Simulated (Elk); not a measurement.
**MnSb: which magnetic order is lowest**

Aim: find out whether MnSb carries moments, and which collinear order costs least.

Calculated with Elk 11.2.3 (patched build); PBE; all-electron APW+lo, Dirac cores, scalar-relativistic bands.

## Step 1: The starting structure

It takes space group P6_3/mmc (No. 194, hexagonal). Conventional cell: a = 4.140 Å, b = 4.140 Å, c = 5.790 Å, α = 90.00°, β = 90.00°, γ = 120.00°. Nearest to Mn lie 6 Sb at 2.79 Å and 2 Mn at 2.90 Å. Nearest to Sb lie 6 Mn at 2.79 Å. Farther neighbours are not listed.

## Step 2: Run 1 (ferro ++)

The parallel start comes first: it fits the smallest cell, keeps the most symmetry and shows whether parallel moments form.

Moments are seeded by fields in the spheres (the last three columns under atoms), set against the wanted direction and reduced each loop.

The input, elk.in:

```
tasks
  0
  33
  73

xctype
  20

rgkmax
  7.0

nempty
  12

swidth
  0.001837

reducebf
  0.5

epsengy
  1e-05

maxscl
  100

lmaxi
  3

spinpol
  .true.

sppath
  './'

avec
  7.82346615595 0.00000000000 0.00000000000
  -3.91173307798 6.77532043676 0.00000000000
  0.00000000000 0.00000000000 10.94151426158

atoms
  2
  'Mn.in'
  2
  0.0000000000 0.0000000000 0.0000000000   0.000000 0.000000 -0.175000
  0.0000000000 0.0000000000 0.5000000000   0.000000 0.000000 -0.175000
  'Sb.in'
  2
  0.3333333333 0.6666666667 0.2500000000   0.000000 0.000000 0.000000
  0.6666666667 0.3333333333 0.7500000000   0.000000 0.000000 0.000000

ngridk
  8 8 8

plot3d
  0 0 0
  1 0 0
  0 1 0
  0 0 1
  21 21 29
```

On the command line:

```sh
$ OMP_NUM_THREADS=4 elk
```

Numbers of over 12 decimals in the logs are rounded to 6 here.

What it wrote:

```text
Warning(gndstate): core states of species 2 leak from the muffin-tin :   0.7880904822E-03

--- INFO.OUT ---
┌─────────────────────────┐
│ Elk code version 11.2.3 │
└─────────────────────────┘

All units are atomic (Hartree, Bohr, etc.)

┌─────────────────────────────────────────────────┐
│ Ground-state run starting from atomic densities │
└─────────────────────────────────────────────────┘

Lattice vectors :
   7.823466156       0.000000000       0.000000000
  -3.911733078       6.775320437       0.000000000
   0.000000000       0.000000000       10.94151426

Reciprocal lattice vectors :
  0.8031204049      0.4636817820      -0.000000000
   0.000000000      0.9273635640       0.000000000
   0.000000000      -0.000000000      0.5742518958

Unit cell volume      :    579.9712677
Brillouin zone volume :   0.4276939691

Muffin-tin inner radius fraction :   0.1000000000E-01

Nuclei treated as point charges

Species : 1 (Mn)
 parameters loaded from : Mn.in
 name : manganese
 nuclear charge    :   -25.00000000
 electronic charge :    25.00000000
 atomic mass :    100145.9370
 muffin-tin radius :    2.400000000
 number of radial points in muffin-tin :    993
 inner part over the whole radius :   0.9953723401E-02
 number on inner part of muffin-tin    :    700
 approximate nuclear radius :   0.7074591925E-04
 number of mesh points to nuclear radius :    330
 atomic positions (lattice), magnetic fields (Cartesian) :
  1 :   0.00000000  0.00000000  0.00000000    0.00000000  0.00000000 -0.17500000
  2 :   0.00000000  0.00000000  0.50000000    0.00000000  0.00000000 -0.17500000

Species : 2 (Sb)
 parameters loaded from : Sb.in
 name : antimony
 nuclear charge    :   -51.00000000
 electronic charge :    51.00000000
 atomic mass :    221954.9021
 muffin-tin radius :    2.600000000
 number of radial points in muffin-tin :   1193
 inner part over the whole radius :   0.9886087340E-02
 number on inner part of muffin-tin    :    850
 approximate nuclear radius :   0.8886795689E-04
 number of mesh points to nuclear radius :    429
 atomic positions (lattice), magnetic fields (Cartesian) :
  1 :   0.33333333 -0.33333333  0.25000000    0.00000000  0.00000000  0.00000000
  2 :  -0.33333333  0.33333333 -0.25000000    0.00000000  0.00000000  0.00000000

Total number of atoms per unit cell :    4
Total muffin-tin volume :    263.0560249
 ratio of muffin-tin to unit cell volume :   0.4535673394

Spin treatment :
 spin-polarised
 global magnetic field (Cartesian) :    0.000000000       0.000000000       0.000000000
 collinear magnetisation in z-direction

Number of Bravais lattice symmetries :   24
Number of crystal symmetries         :   24
Crystal has inversion symmetry
Real symmetric eigensolver will be used

k-point grid :      8     8     8
k-point offset :    0.000000000       0.000000000       0.000000000
k-point set is reduced with full crystal symmetry group
Total number of k-points :       50

Muffin-tin radius times maximum |G+k| :    7.000000000
 using average radius
Maximum |G+k| for APW functions       :    2.800000000
Maximum (1/2)|G+k|²                   :    3.920000000
Maximum |G| for potential and density :    12.00000000
Constant for pseudocharge density :    8
 order of it for each species :   15  15
 order of it for pair densities of each species (exact exchange by exxq0 0: 15) :    9  11
Radial integration step length :    1

G-vector grid sizes :     30    30    42
Number of G-vectors :    16967

Maximum angular momentum used for
 APW functions            :    8
 outer part of muffin-tin :    6
 inner part of muffin-tin :    3

Total nuclear charge    :   -152.0000000
Total core charge       :    92.00000000
Total valence charge    :    60.00000000
Total excess charge     :    0.000000000
Total electronic charge :    152.0000000

Effective Wigner radius, rₛ :   0.9693741340

Number of empty states         :     48
Total number of valence states :    158
Total number of core states    :     92

Third-order local-orbitals added for an l without core states : T
Total number of local-orbitals :     76

Exchange-correlation functional :     20     0     0
 Perdew-Burke-Ernzerhof, Phys. Rev. Lett. 77, 3865 (1996)
 gradient requirement :    1
 generalised gradient approximation (GGA)

Smearing type :    3
 Fermi-Dirac
Smearing width :   0.1837000000E-02
Effective electronic temperature (K) :    580.0787206

Mixing type :    3
 Broyden mixing, J. Phys. A: Math. Gen. 17, L317 (1984)

Kohn-Sham potential initialised from atomic data

┌──────────────────────────────┐
│ Self-consistent loop started │
└──────────────────────────────┘

┌─────────────────┐
│ Loop number : 1 │
└─────────────────┘

Energies :
 Fermi                       :     0.112876
 sum of occupied eigenvalues :     -9214.3347845717
 electron kinetic            :      16032.099004877
 core electron kinetic       :      15497.259479131
 Coulomb                     :     -30870.582284536
 Coulomb potential           :     -24645.088965264
 nuclear-nuclear             :     -1667.4703163124
 electron-nuclear            :     -33800.854635593
 Hartree                     :      4597.7426673690
 Madelung                    :     -18548.037801905
 xc potential                :     -601.08492324165
 xc effective B-field        :    -0.288766
 external B-field            :      0.000000
 exchange                    :     -438.92959822499
 correlation                 :     -7.796731
 electron entropic           :    -0.11953945111103E-02
 total energy                :     -15285.210804340
 (external B-field energy excluded from total)

Density of states at Fermi energy :    104.5953016
 (states/Hartree/unit cell)

Estimated indirect band gap :   0.1931232477E-03
 from k-point 50 to k-point 4
Estimated direct band gap   :   0.2695256543E-02
 at k-point 42

Charges :
 core                        :    92.00000000
 valence                     :    60.00000000
 interstitial                :    6.119762088
 muffin-tins (core leakage)
  species : 1 (Mn)
   atom 1                    :    24.27719586     ( -0.2246775672E-06)
   atom 2                    :    24.27719586     ( -0.2246775672E-06)
  species : 2 (Sb)
   atom 1                    :    48.66292309     (  0.8174765486E-03)
   atom 2                    :    48.66292309     (  0.8174765486E-03)
 total in muffin-tins        :    145.8802379
 total calculated charge     :    151.9972600
 total charge                :    152.0000000
 error                       :   0.2740029588E-02

Moments :
 interstitial                :   0.2838494899E-01
 muffin-tins
  species : 1 (Mn)
   atom 1                    :    2.775387520
   atom 2                    :    2.775387520
  species : 2 (Sb)
   atom 1                    :  -0.9834236048E-01
   atom 2                    :  -0.9834236048E-01
 total in muffin-tins        :    5.354090319
 total moment                :    5.382475268

┌─────────────────┐
│ Loop number : 2 │
└─────────────────┘

Energies :
 Fermi                       :     0.115812
 sum of occupied eigenvalues :     -9214.1592924376
 electron kinetic            :      16033.185044272
 core electron kinetic       :      15497.204950447
 Coulomb                     :     -30870.238952125
 Coulomb potential           :     -24645.370441087
 nuclear-nuclear             :     -1667.4703163124
 electron-nuclear            :     -33799.858414403
 Hartree                     :      4597.0897785904
 Madelung                    :     -18547.553731581
 xc potential                :     -601.70413055586
 xc effective B-field        :    -0.292773
 external B-field            :      0.000000
 exchange                    :     -438.87456101043
 correlation                 :     -7.796172
 electron entropic           :    -0.11651581283704E-02
 total energy                :     -15283.725806432
 (external B-field energy excluded from total)

Density of states at Fermi energy :    102.1183635
 (states/Hartree/unit cell)

Estimated indirect band gap :   0.1202347599E-03
 from k-point 41 to k-point 46
Estimated direct band gap   :   0.2753290484E-02
 at k-point 42

Charges :
 core                        :    92.00000000
 valence                     :    60.00000000
 interstitial                :    6.152736131
 muffin-tins (core leakage)
  species : 1 (Mn)
   atom 1                    :    24.23901484     ( -0.2246771462E-06)
   atom 2                    :    24.23901484     ( -0.2246771462E-06)
  species : 2 (Sb)
   atom 1                    :    48.68461709     (  0.8165047337E-03)
   atom 2                    :    48.68461709     (  0.8165047337E-03)
 total in muffin-tins        :    145.8472639
 total calculated charge     :    151.9972655
 total charge                :    152.0000000
 error                       :   0.2734497828E-02

Moments :
 interstitial                :   0.3681769418E-01
 muffin-tins
  species : 1 (Mn)
   atom 1                    :    2.794420481
   atom 2                    :    2.794420481
  species : 2 (Sb)
   atom 1                    :  -0.9830119005E-01
   atom 2                    :  -0.9830119005E-01
 total in muffin-tins        :    5.392238582
 total moment                :    5.429056276

RMS change in Kohn-Sham potential (target) :    4.538842895     (  0.1000000000E-05)
Absolute change in total energy (target)   :    1.484997908     (  0.1000000000E-04)

[... loops 3 to 19 left out ...]

┌──────────────────┐
│ Loop number : 20 │
└──────────────────┘

Energies :
 Fermi                       :     0.258530
 sum of occupied eigenvalues :     -9198.1763368077
 electron kinetic            :      16029.239669060
 core electron kinetic       :      15496.671512380
 Coulomb                     :     -30867.599517833
 Coulomb potential           :     -24645.823971465
 nuclear-nuclear             :     -1667.4703163124
 electron-nuclear            :     -33793.601554723
 Hartree                     :      4593.4723532022
 Madelung                    :     -18544.687532100
 xc potential                :     -581.15155835867
 xc effective B-field        :    -0.440476
 external B-field            :      0.000000
 exchange                    :     -438.42953501958
 correlation                 :     -7.782598
 electron entropic           :    -0.65590587911765E-03
 total energy                :     -15284.572637546
 (external B-field energy excluded from total)

Density of states at Fermi energy :    59.36833749
 (states/Hartree/unit cell)

Estimated indirect band gap :   0.5978985989E-03
 from k-point 30 to k-point 1
Estimated direct band gap   :   0.4937771645E-02
 at k-point 37

Charges :
 core                        :    92.00000000
 valence                     :    60.00000000
 interstitial                :    6.437173139
 muffin-tins (core leakage)
  species : 1 (Mn)
   atom 1                    :    23.70552287     ( -0.2246776578E-06)
   atom 2                    :    23.70552287     ( -0.2246776578E-06)
  species : 2 (Sb)
   atom 1                    :    49.07589057     (  0.7880904748E-03)
   atom 2                    :    49.07589057     (  0.7880904748E-03)
 total in muffin-tins        :    145.5628269
 total calculated charge     :    151.9973307
 total charge                :    152.0000000
 error                       :   0.2669295326E-02

Moments :
 interstitial                :   0.1805083163
 muffin-tins
  species : 1 (Mn)
   atom 1                    :    3.414958802
   atom 2                    :    3.414958802
  species : 2 (Sb)
   atom 1                    :  -0.1565712882
   atom 2                    :  -0.1565712882
 total in muffin-tins        :    6.516775028
 total moment                :    6.697283344

RMS change in Kohn-Sham potential (target) :   0.7255331689E-07 (  0.1000000000E-05)
Absolute change in total energy (target)   :   0.6236856279E-05 (  0.1000000000E-04)

Convergence targets achieved

┌──────────────────┐
│ Loop number : 21 │
└──────────────────┘

Energies :
 Fermi                       :     0.258530
 sum of occupied eigenvalues :     -9198.1763348863
 electron kinetic            :      16029.239672453
 core electron kinetic       :      15496.671513847
 Coulomb                     :     -30867.599519133
 Coulomb potential           :     -24645.823970225
 nuclear-nuclear             :     -1667.4703163124
 electron-nuclear            :     -33793.601558537
 Hartree                     :      4593.4723557160
 Madelung                    :     -18544.687534021
 xc potential                :     -581.15156082515
 xc effective B-field        :    -0.440476
 external B-field            :      0.000000
 exchange                    :     -438.42953537151
 correlation                 :     -7.782598
 electron entropic           :    -0.65590570909559E-03
 total energy                :     -15284.572635787
 (external B-field energy excluded from total)

Density of states at Fermi energy :    59.36831064
 (states/Hartree/unit cell)

Estimated indirect band gap :   0.5978507135E-03
 from k-point 30 to k-point 1
Estimated direct band gap   :   0.4937845760E-02
 at k-point 37

Charges :
 core                        :    92.00000000
 valence                     :    60.00000000
 interstitial                :    6.437173063
 muffin-tins (core leakage)
  species : 1 (Mn)
   atom 1                    :    23.70552289     ( -0.2246774802E-06)
   atom 2                    :    23.70552289     ( -0.2246774802E-06)
  species : 2 (Sb)
   atom 1                    :    49.07589058     (  0.7880904822E-03)
   atom 2                    :    49.07589058     (  0.7880904822E-03)
 total in muffin-tins        :    145.5628269
 total calculated charge     :    151.9973307
 total charge                :    152.0000000
 error                       :   0.2669295596E-02

Moments :
 interstitial                :   0.1805081176
 muffin-tins
  species : 1 (Mn)
   atom 1                    :    3.414960097
   atom 2                    :    3.414960097
  species : 2 (Sb)
   atom 1                    :  -0.1565713986
   atom 2                    :  -0.1565713986
 total in muffin-tins        :    6.516777397
 total moment                :    6.697285515

┌──────────────────────────────┐
│ Self-consistent loop stopped │
└──────────────────────────────┘

Warning : core states of species 2 leak from the muffin-tin :   0.7880904822E-03

Wrote STATE.OUT
```

Run time: 10 min. Hardware: 4 threads of Arm Neoverse N1, shared host; peak memory 0.47 GiB.

Spin moment in the muffin-tin sphere by atom:

| atom | spin moment in the muffin-tin sphere (μB) |
| --- | --- |
| Mn1 | 3.41 |
| Mn2 | 3.41 |
| Sb3 | -0.16 |
| Sb4 | -0.16 |

This step gave:

| Quantity | Value |
| --- | --- |
| density of states at the Fermi level | 2.182 states/eV/cell |
| moment between the spheres | 0.1805 μB |
| magnetization | 6.697 μB |
| final state | ferromagnetic |

After 21 cycles the largest moment stands at 3.41 μB.

(Part 1 of 2 ends here.)

[Logs and program files are shortened in this print: banners, set-up blocks, solver, clock and traceback lines can be left out without a mark of their own.]

[Logs are printed without paths, hosts, clocks, repeated set-up lines and the standing remarks that a program may print on its own settings, such as how far it seeks lower states.]

[Hosts, paths, dates, database ids (printed as entryN), source tags and the programs' standing remarks are cut or masked in the printed files.]

[Where a cell is said to come from a database of computed structures, the database is the Materials Project.]
